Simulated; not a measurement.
# Y (P6_3/mmc, 2 atoms in the cell): stress along the axis against strain, fitted and tested on a withheld row

System: Y (P6_3/mmc, 2 atoms in the cell), 2 Y in the cell. From the study “Y (P6_3/mmc, 2 atoms in the cell): modes against uniaxial strain along c”.

Method: DFT LDA, scalar-relativistic, plane waves, PAW; PAW set soft_1. Settings shared by all rows: cutoff 420 eV, 15×15×8 k-mesh. The PAW files were made for PBE; the program adapts parts of them to the functional of the run, but their partial waves stay those of PBE, an approximation that was not tested in this session. Only the zone centre was solved, so an instability at another wavevector cannot show here.

Stress is positive in compression; energies are extrapolated to zero smearing, and E0 is that at rest; the edges not held and the atoms are relaxed in each cell; all runs use 15×15×8 k points and Methfessel-Paxton smearing of 0.2 eV.

Results; the value marked ? is withheld:

| strain (%) | stress along the axis (GPa) |
| --- | --- |
| -4 | ? |
| -3 | 2.348 |
| -2 | 1.531 |
| -1 | 0.746 |
| 0 | 0.005 |
| 1 | -0.698 |
| 2 | -1.366 |
| 3 | -2.004 |
| 4 | -2.616 |

**Question.** Fit the rows given and predict the stress along the axis at strain = -4 %.

**Law.** Hooke's law makes the stress proportional to the strain at first, and higher-order elasticity bends the line, so a cubic is fitted; stress is positive in compression. In symbols, σ = c0 + c1 x + c2 x² + c3 x³, x in %, with stress along the axis in GPa.

**Fit.** Least squares on 8 rows gives c0 = 0.0065736, c1 = -0.72173, c2 = 0.018396 and c3 = -4.5455e-4.

| strain (%) | computed | fit | computed − fit |
| --- | --- | --- | --- |
| -3 | 2.348 | 2.3496 | -0.0016 |
| -2 | 1.531 | 1.5273 | 0.0037 |
| -1 | 0.746 | 0.7472 | -0.0012 |
| 0 | 0.005 | 0.0066 | -0.0016 |
| 1 | -0.698 | -0.6972 | -0.0008 |
| 2 | -1.366 | -1.3669 | 0.0009 |
| 3 | -2.004 | -2.0053 | 0.0013 |
| 4 | -2.616 | -2.6151 | -0.0009 |

The slope at zero strain gives a Young’s modulus of −100 c1 = 72.2 GPa along c.

**Prediction.** At strain = -4 % the law predicts 3.2169 GPa. The computed value is 3.197 GPa, 0.0199 below the prediction (0.6 % of it). The row lies beyond the fitted rows, so this is an extrapolation. The miss is 11 times the rms residual of the fit, 0.0017.

Wall times in the study that this comes from, which may hold more runs than are used here (LDA, Y, 2 atoms, k-mesh 15×15×8, cutoff 420 eV), all on 4 threads of AMD EPYC (Zen 3), shared host:

| run | runs | wall time |
| --- | --- | --- |
| cell relaxation | 11 | 7 to 30 s each |
| DFPT phonons | 9 | 35 to 46 s each |

[Hosts, paths, dates, database ids (printed as entryN), source tags and the programs' standing remarks are cut or masked in the printed files.]
